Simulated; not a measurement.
System: ZrB (Fm-3m), space group Fm-3m.

The structure is cubic, space group Fm-3m (No. 225). The conventional cell has a = 4.813 Å, b = 4.813 Å, c = 4.813 Å, α = 90.00°, β = 90.00°, γ = 90.00°. Nearest to Zr lie 6 B at 2.41 Å. Nearest to B lie 6 Zr at 2.41 Å. Farther neighbours are not listed.

```yaml
crystal:
  lattice:
    - [0.00000, 2.40674, 2.40674]
    - [2.40674, 0.00000, 2.40674]
    - [2.40674, 2.40674, 0.00000]
  atoms:
    - { symbol: Zr, position: [0.00000, 0.00000, 0.00000] }
    - { symbol: B, position: [0.50000, 0.50000, 0.50000] }
```

Computed with an electronic-structure code: DFT PBEsol, scalar-relativistic, plane waves, PAW; PAW set soft_1. Settings: cutoff 420 eV, 16×16×16 k-mesh, 4×4×4 q-mesh, Methfessel-Paxton occupations, smearing width 0.2 eV, volume 0.97 of the rest volume, PAW set soft 1. With no gap, or one that is small against the smearing, the frequencies hang on the k mesh and the smearing, most of all near Kohn anomalies. The phonon runs are without spin polarisation, although the cell has an odd electron count. The PAW files were made for PBE and serve the other functionals too.

Interpolated from a 4×4×4 q mesh.

Q: What does the calculation give for the phonon branches?

With 2 atoms in the cell there are 6 branches, three of them acoustic and zero at Γ. The masses differ by a factor of 8.4 (Zr against B): the 3 top branches, three for each B, split off, and on this path no mode lies between 224 and 427 cm⁻¹. On this path the spectrum ends at 559 cm⁻¹ (at X). No branch goes imaginary on this path.

The phonon branches at the labelled points (cm⁻¹):

| point | branch 1 | branch 2 | branch 3 | branch 4 | branch 5 | branch 6 |
| --- | --- | --- | --- | --- | --- | --- |
| Γ | 0 | 0 | 0 | 463 | 463 | 463 |
| halfway | 99 | 99 | 211 | 471 | 490 | 490 |
| X | 157 | 157 | 224 | 463 | 463 | 559 |
| halfway | 162 | 173 | 221 | 461 | 469 | 554 |
| U | 179 | 195 | 211 | 452 | 479 | 537 |
| jump to K | 179 | 195 | 211 | 452 | 479 | 537 |
| halfway | 111 | 179 | 201 | 443 | 474 | 502 |
| Γ | 0 | 0 | 0 | 463 | 463 | 463 |
| halfway | 137 | 137 | 181 | 471 | 471 | 494 |
| L | 210 | 210 | 211 | 442 | 442 | 480 |
| halfway | 189 | 201 | 213 | 439 | 478 | 512 |
| W | 191 | 191 | 207 | 428 | 509 | 509 |
| halfway | 168 | 183 | 217 | 450 | 480 | 546 |
| X | 157 | 157 | 224 | 463 | 463 | 559 |

The phonon branches as a text plot (rows in cm⁻¹):

```
    547 |         *********                                  ****
    524 |        *         *                           **  **
    501 |    ****           ********       ****     *** *****
    477 | ***  ******  ***************  *****  ***** ***     ***
    454 |******      ******     *********    **** ***        ****
    431 |                  *****                 **  ********
    408 |
    384 |
    361 |
    338 |
    314 |
    291 |
    268 |
    245 |
    221 |      ************                    **********    ****
    198 |    **          ********            **** ************
    175 |              **** *   **          * *            ****
    151 |   *     ******     **  ***       * *                 **
    128 |       **             *          * *
    105 |  *   *                * ***      *
     82 |    **                  *  *    **
     58 | * *                     ** *   *
     35 |  *                        **  *
     12 |**                          ***
         Γ           X  U|K            Γ         L        W     X
```

Run time: 3 min on 4 threads of Arm Neoverse V2, shared host (DFPT phonons, PBEsol, ZrB, 2 atoms, k-mesh 16×16×16, cutoff 420 eV, q-mesh 4×4×4).

[Logs are printed without paths, hosts, clocks, repeated set-up lines and the standing remarks that a program may print on its own settings, such as how far it seeks lower states.]

[Hosts, paths, dates, database ids (printed as entryN), source tags and the programs' standing remarks are cut or masked in the printed files.]
